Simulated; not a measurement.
# Zr_Ta in TaAlO4 (C2/m), charge −1, part 2 of 2

Aim: the structure, spin and electronic states of Zr_Ta in TaAlO4 (C2/m) with charge −1. The model is a cell of 24 host atoms with 1 Ta taken out and 1 Zr put in.

Plane-wave PAW DFT, PBEsol; relaxation and single points of a defect supercell at fixed charge in a uniform background.

So far: The structure; Relaxing the atoms, PBEsol.

### 3. Single point

Level of this step: plane-wave PAW DFT, PBEsol; single point of a charged defect supercell on the structure relaxed with PBEsol; PAW set soft_1.

Defect states can disperse in a cell of this size, so the energy is taken again at a 2×2×2 shifted mesh, on the relaxed structure. This run also reports how far each state near the gap is spread.

The sampling is now a 2×2×2 shifted mesh.

qm1.point/input.yaml reads:

```yaml
crystal:
  checkpoint: "../qm1.relax.run"
  host: checkpoint
total_charge: -1
basis:
  ecutwfc: 420
  xc_grid: 2
hamiltonian:
  xc: pbesol
  pseudopotentials: { kind: paw, paw: { folder: soft_1 }, xc_functional: pbe }
kpoints:
  mp_grid: { grid: [2, 2, 2], shift: [0.5, 0.5, 0.5] }
scf:
  occupations: { method: fermi_dirac, width: 0.01 }
  max_iter: 60
output:
  forces: true
  eigenvalues: true
  charged_corrections:
    epsilon: [[3.73, 0.0, 0.13], [0.0, 4.07, 0.0], [0.13, 0.0, 3.92]]
    static_epsilon: [[10.35, 0.0, 1.0], [0.0, 13.87, 0.0], [1.0, 0.0, 10.21]]
    defect_position: [0.552922, 0.211689, 0.23172]
  eigenstates: { localisation: true }
  populations: true
  band_densities: [{ bands: [v1, v1] }, { bands: [c1, c1] }]
  write_density: true
  write_potential: true
  volumetric_format: npy
  elf: true
checkpoint:
  read: "../qm1.relax.run"
  write: "../qm1.point.run"
  compress: false
  write_wavefunctions: false
  write_every: 100000
```

On the command line:

```sh
dft run input.yaml --threads 4 --pin off --max-ram 15073MiB --backend cpu --events-out ev --progress --plain --runs-dir out
```

Numbers of over 12 decimals in the logs are rounded to 6 here.

What it wrote:

```text
[...]
crystal.checkpoint: the structure is that of <dir>, a `relax` run, at its step 7: its result, under pbesol at a charge of -1 e; 24 atoms read, 0 with a starting moment; crystal.structure_sha256 for this input is
[...]
Crystal: 24 atoms, lattice volume = 282.471 Å³
Basis set: ecut = 420 eV, 5547 PW (Γ), exchange–correlation on 108×90×90 points (8 copies of the dense FFT grid, shifted against one another)
Bands: 104, of which v1, the nominal top of the filled ones, is band 80 counted from 1 (79 counted from 0)
Symmetry: 1 space group operations
[...]
k-points: 4 of 8 (time reversal used)
[...]
Stability of the state it starts from, as read at its close in the unpolarized treatment: not read negative (Ritz values of 1 − χ₀K, real part plus size of imaginary part, from 1.1 to 1.2, by its mixing steps under no symmetry)
[...]
iter 1 solved again at ethr=1.72e-6 eV; its pass at ethr=3.10e-3 eV (dr2=2.75e-3 eV) is discarded
[...]
SCF iter   8: F=-44645.471931 eV  HF=-44645.471931 eV  |F-HF|=2.33e-8  |Δ(HF+E_count)|=   1.14e-7  Δρ=1.81e-6  dr2=9.86e-9  ethr=6.25e-11  ⟨swp⟩=7.0  Hψ=2663  notcnv=0
SCF 1 converged in 8 iterations: F = -44645.471931 eV  dr2 = 9.86e-9
[...]
SCF converged after 8 iterations
Free energy (F): -44645.471931 eV
[...]
Internal energy: -44645.471931 eV  (E = F + TS)
E sigma→0 (E₀):  -44645.471931 eV
Fermi energy:    8.812793 eV
[...]
--- Forces (eV/Å), atoms counted from 1 ---
  atom   1  Ta    -0.08362730     0.00859705     0.01527304
  atom   2  Ta     0.09461272     0.00751773     0.00475962
  atom   3  Al     0.03533076     0.00891105     0.01963693
  [... 2 atoms left out ...]
  atom   6  O     -0.08181350     0.05102471    -0.02794320
  atom   7  O     -0.03648980     0.06429099    -0.01303822
  [... 6 atoms left out ...]
  atom  14  Zr     0.10858934    -0.01601253     0.00688393
  atom  15  Al     0.02225666    -0.00359702     0.02830070
  atom  16  Al    -0.01124389    -0.00467105    -0.01792087
  [... 1 atom left out ...]
  atom  18  O     -0.06751040     0.04347052    -0.02816365
  [... 1 atom left out ...]
  atom  20  O      0.04094381    -0.06907829    -0.00952485
  atom  21  O     -0.00867804    -0.00672477     0.02081803
  [... 1 atom left out ...]
  atom  23  O      0.01645856     0.01297639     0.03189892
  [... 1 atom left out ...]
  max |Σ_I F_I| component: 2.96e-5 eV/Å
[...]
F Makov-Payne    = n/a  (the rows are of the electrons' constant alone; dft place-levels tells what screens the charge)
[...]
--- Band table (eV) ---
[...]
[... further k-points left out ...]
--- Löwdin populations: 24 sites ---
  site symbol       q [e]
     0     Ta     11.3602
     1     Ta     11.3702
     2     Al      1.8469
  [... 2 atoms left out ...]
     5      O      6.6653
     6      O      6.7220
  [... 6 atoms left out ...]
    13     Zr     10.5916
    14     Al      1.8458
    15     Al      1.8493
  [... 1 atom left out ...]
    17      O      6.6686
  [... 1 atom left out ...]
    19      O      6.6508
    20      O      6.6837
  [... 1 atom left out ...]
    22      O      6.7921
  [... 1 atom left out ...]
  spilling = 0.005871 (of n_electrons = 160.000000)
--- Band densities, each state counted as filled ---
  window                                       electrons  max residual (eV)  cut levels
  bands: [v1, v1]                               2.000000             1.0e-9           0
  bands: [c1, c1]                               2.000000             8.5e-5           0
```

The job ended after 8.4 s (4 threads of Arm Neoverse V1, shared host; peak memory 0.89 GiB; 32 s of CPU time).

The column dr2 measures how far the density is from self-consistency, as an energy; F and HF (Harris–Foulkes) agree once it is small.

Under PBEsol at a 2×2×2 shifted mesh the largest force component on this structure is 0.11 eV/Å, so it isn't at rest in these settings.

States next to the filling edge at the first k-point, on the run's own zero (eigenstates.tsv). The participation number counts the atoms that a state is spread over, of 24; bands count from 0.

```
spin  band  energy (eV)  occupation  participation  largest share on  share
both    74        6.014        2.00           12.3                O7   0.17
both    75        6.123        2.00           12.2               O23   0.16
both    76        6.204        2.00           11.9               O10   0.14
both    77        6.281        2.00           10.8               O10   0.18
both    78        6.499        2.00            3.2               O21   0.53
both    79        6.603        2.00            5.2               O21   0.40
both    80       10.998        0.00            6.4              Ta13   0.30
both    81       11.161        0.00            6.6              Ta13   0.28
both    82       11.610        0.00            7.0               Ta2   0.32
both    83       11.750        0.00            7.7               Ta2   0.29
both    84       11.822        0.00            8.5              Ta13   0.21
```

Under PBEsol at the first k-point of a 2×2×2 shifted mesh, the highest filled state is spread over 5 of 24 atoms, and the lowest empty one, 4.39 eV above it, is spread over 6 of 24 atoms.

Valence electrons by atom (Löwdin), nearest atoms first, with the excess over far atoms of the same element, which can also hold differences between inequivalent host sites (the log counts sites from 0):

```
atom  distance from the centre (Å)  electrons  excess
Zr14                          0.05     10.592       -
 O21                          1.91      6.684  -0.004
  O7                          1.99      6.722   0.034
  O6                          2.02      6.665  -0.023
 O18                          2.04      6.669  -0.019
 O23                          2.21      6.792   0.104
 O20                          2.29      6.651  -0.037
 Al3                          3.10      1.847   0.003
```

Smooth density of the highest filled band in the ab plane at fractional z = 0.232, through the centre, with atoms of Ta and Al and O and Zr within 0.45 Å of it.

Values in units of 1e-2 Å⁻³, 9 rows by 16 columns, each cell a mean:
```
0.5 0.3 0.1 0.0 0.0 0.1 0.7 2.0 1.5 0.4 0.1 0.0 0.0 0.0 0.2 0.5
0.1 0.1 0.0 0.0 0.0 0.1 0.6 1.0 0.4 0.1 0.0 0.0 0.0 0.0 0.1 0.1
0.0 0.1 0.1 0.1 0.1 0.1 0.1 0.1 0.1 0.2 0.6 0.5 0.2 0.0 0.0 0.0
0.2 0.7 1.4 0.8 0.2 0.0 0.0 0.0 0.1 0.5 1.6 0.9 0.2 0.0 0.0 0.0
0.3 0.7 0.8 0.3 0.1 0.1 0.1 0.0 0.1 0.3 0.5 0.2 0.1 0.1 0.1 0.1
0.1 0.1 0.1 0.2 1.6 5.1 1.1 0.1 0.1 0.3 0.1 0.1 0.7 5.4 2.9 0.4
0.1 0.1 0.1 0.4 4.4 8.6 0.9 0.3 0.9 1.2 0.6 0.2 1.9 9.7 2.5 0.2
0.1 0.1 0.0 0.1 0.1 0.1 0.1 0.3 0.9 0.8 0.3 0.1 0.1 0.2 0.1 0.0
0.2 0.1 0.0 0.0 0.0 0.0 0.2 0.5 0.6 0.3 0.1 0.0 0.0 0.0 0.1 0.1
```
Columns run along a (7.6 Å), rows up along b (6.4 Å). Atoms in or near the plane, at fractional coordinates: Ta at (0.05, 0.21), Al at (0.40, 0.60), O at (0.32, 0.29), Zr at (0.55, 0.21), Al at (0.90, 0.60), O at (0.83, 0.29).

Smooth density of the lowest empty band in the ab plane at fractional z = 0.232, through the centre, with atoms of Ta and Al and O and Zr within 0.45 Å of it.

Ten steps, logarithmic in the rise over the least value, from '_' (0.01 × 1e-2 Å⁻³) to '@' (2.37 × 1e-2 Å⁻³), each cell a mean:
```
::====--::..--==**++::++**++--::::--==++==
--==--::..::--++**++::++++==::..::::====::
::--::....::--==++--::====--......::--::..
::--::....::--==--..::----::____::::--..__
----::____::--==--__----::..____::----..::
==--..____::====::..==--::......--==--..--
--::::--::::==--..::--::::----..----::..--
::..--==::::--::..::--..::==--..::--::::--
....::::::......::::::..........::----::..
----..--==::::----------....::::--====::..
##++++##**::++**==--==++--==++==--****--==
@@%%@@@@**--####----**##++##**====##**--##
@@%%@@%%==--++==::--########++----==----%%
%%##%%**==::..--==++********--::..__--++##
%%%%@@%%++::..--++####++##**==::..::++%%@@
++##%%##==..::==**##++==##**==--::==**%%%%
::++**++--..::==++**--==**++==::::==++****
```
Columns run along a (7.6 Å), rows up along b (6.4 Å). Atoms in or near the plane, at fractional coordinates: Ta at (0.05, 0.21), Al at (0.40, 0.60), O at (0.32, 0.29), Zr at (0.55, 0.21), Al at (0.90, 0.60), O at (0.83, 0.29).

Electrostatic potential energy in the ab plane at fractional z = 0.232, through the centre, with atoms of Ta and Al and O and Zr within 0.45 Å of it. With pseudopotentials it is smooth inside the atoms' cores, unlike the true potential.

Ten even steps from '0' (-49 eV) to '9' (13 eV), each cell a mean:
```
689999999888999999997
799999999878999999986
899999999889999999988
899999998889999999888
799999977678999998766
789999868868999987787
787688779868877886897
886588767678767886776
987899877789888987778
988899878999889998789
766787446887667874468
311475225752126842256
000374347610015743464
000477788400016877862
113689998410148999863
557899998644579999976
789999999888899999988
```
Columns run along a (7.6 Å; values clipped at the 3rd and 97th percentile), rows up along b (6.4 Å). Atoms in or near the plane, at fractional coordinates: Ta at (0.05, 0.21), Al at (0.40, 0.60), O at (0.32, 0.29), Zr at (0.55, 0.21), Al at (0.90, 0.60), O at (0.83, 0.29).

### 4. A series in cutoff

qm1.s0/input.yaml reads:

```yaml
crystal:
  checkpoint: "../qm1.relax.run"
  host: checkpoint
total_charge: -1
basis:
  ecutwfc: 200
  xc_grid: 2
hamiltonian:
  xc: pbesol
  pseudopotentials: { kind: paw, paw: { folder: soft_1 }, xc_functional: pbe }
kpoints:
  mp_grid: { grid: [2, 2, 2], shift: [0.5, 0.5, 0.5] }
scf:
  occupations: { method: fermi_dirac, width: 0.01 }
  max_iter: 60
output:
  forces: true
  eigenvalues: true
  charged_corrections:
    epsilon: [[3.73, 0.0, 0.13], [0.0, 4.07, 0.0], [0.13, 0.0, 3.92]]
    static_epsilon: [[10.35, 0.0, 1.0], [0.0, 13.87, 0.0], [1.0, 0.0, 10.21]]
    defect_position: [0.552922, 0.211689, 0.23172]
checkpoint:
  write: "../qm1.s0.run"
  compress: false
  write_wavefunctions: false
  write_every: 100000
```

Single points on the same structure, on Arm Neoverse V1, shared host:

```
setting  threads  energy less the last (eV)  largest force (eV/Å)  SCF cycles   time  peak memory (GiB)
    200        4                    95.6478                 1.206          12  3.1 s               0.52
    250        4                    23.7575                 0.344          12  3.9 s               0.58
    380        4                     0.3306                 0.110          13  6.2 s               0.80
    460        4                     0.0130                 0.110          13  8.4 s               0.95
    520        4                     0.0065                 0.110          13  9.4 s                1.0
    600        4                     0.0000                 0.110          13   12 s                1.2
```

From the caveats of place-levels on the PBEsol run of this state at a 2×2×2 shifted mesh, each cut to its opening words:

- charge −1: it parts from the run at its places by a charge that spreads by about 2.5 Å along one vector (1.1 Å or more is wide), by its potential at epsilon [[3.73, 0, [...]
- charge −1: its alignment with the host at atomic sites is doubtful: the mean over the far sites moves by +0.0638 eV from their farther parts to their nearer, more than [...]
- charge −1: its displacements don't fall off away from the defect: farther atoms stand 0.025 Å off the host's places

### 5. Results

* charge: −1
* total moment: none, the run has no spin polarisation
* energy gained in the first finished relaxation of this state as set up: 1.17 eV, from the randomly displaced start
* largest displacement from the ideal sites: 0.10 Å
* neighbours of Zr14: O 1.87, O 1.98, O 2.04, O 2.04, O 2.24, O 2.33 Å
* move of Zr14 off its site: 0.05 Å
* highest filled state at the first k-point: spread over 5 of 24 atoms
* lowest empty state at the first k-point: 4.39 eV above it, spread over 6 of 24 atoms

What this shows: At charge −1 the cell relaxes by 1.17 eV from its start (a figure that depends in part on that start) in its first finished relaxation; after the last one (PBEsol) atoms stand up to 0.10 Å from the ideal sites; at the first k-point the highest filled state is spread over 5 of 24 atoms and the lowest empty one lies 4.39 eV above it. place-levels (PBEsol) holds charge −1 at 0 μB, and puts (0/−1) at 0.28 eV above the valence top, with a gap of 4.12 eV. The energy fell by 1.170 eV from the randomly displaced start; against the sites as typed, O7 ends farthest off, by 0.10 Å. Against a neutral run at the same places, place-levels reads the difference in charge as wide (2.50 Å where it is widest against the cell, wide from 1.06 Å); the carrier so read can be that of either run. What this leaves open: the images are only 6.4 Å apart; PBEsol makes the gap too small and tends to spread out bound carriers; spin–orbit coupling, which can matter with heavy atoms, is left out; force components of up to 0.11 eV/Å remain in a run at the final settings.

[Logs are printed without paths, hosts, clocks, repeated set-up lines and the standing remarks that a program may print on its own settings, such as how far it seeks lower states.]

[Hosts, paths, dates, database ids (printed as entryN), source tags and the programs' standing remarks are cut or masked in the printed files.]

[A defect's name tells the site on which it was built; relaxed atoms can leave that site.]

[For some hosts the program warned that the k-mesh of the response run may be too coarse for force constants and the static dielectric constant; such warnings are not shown here.]
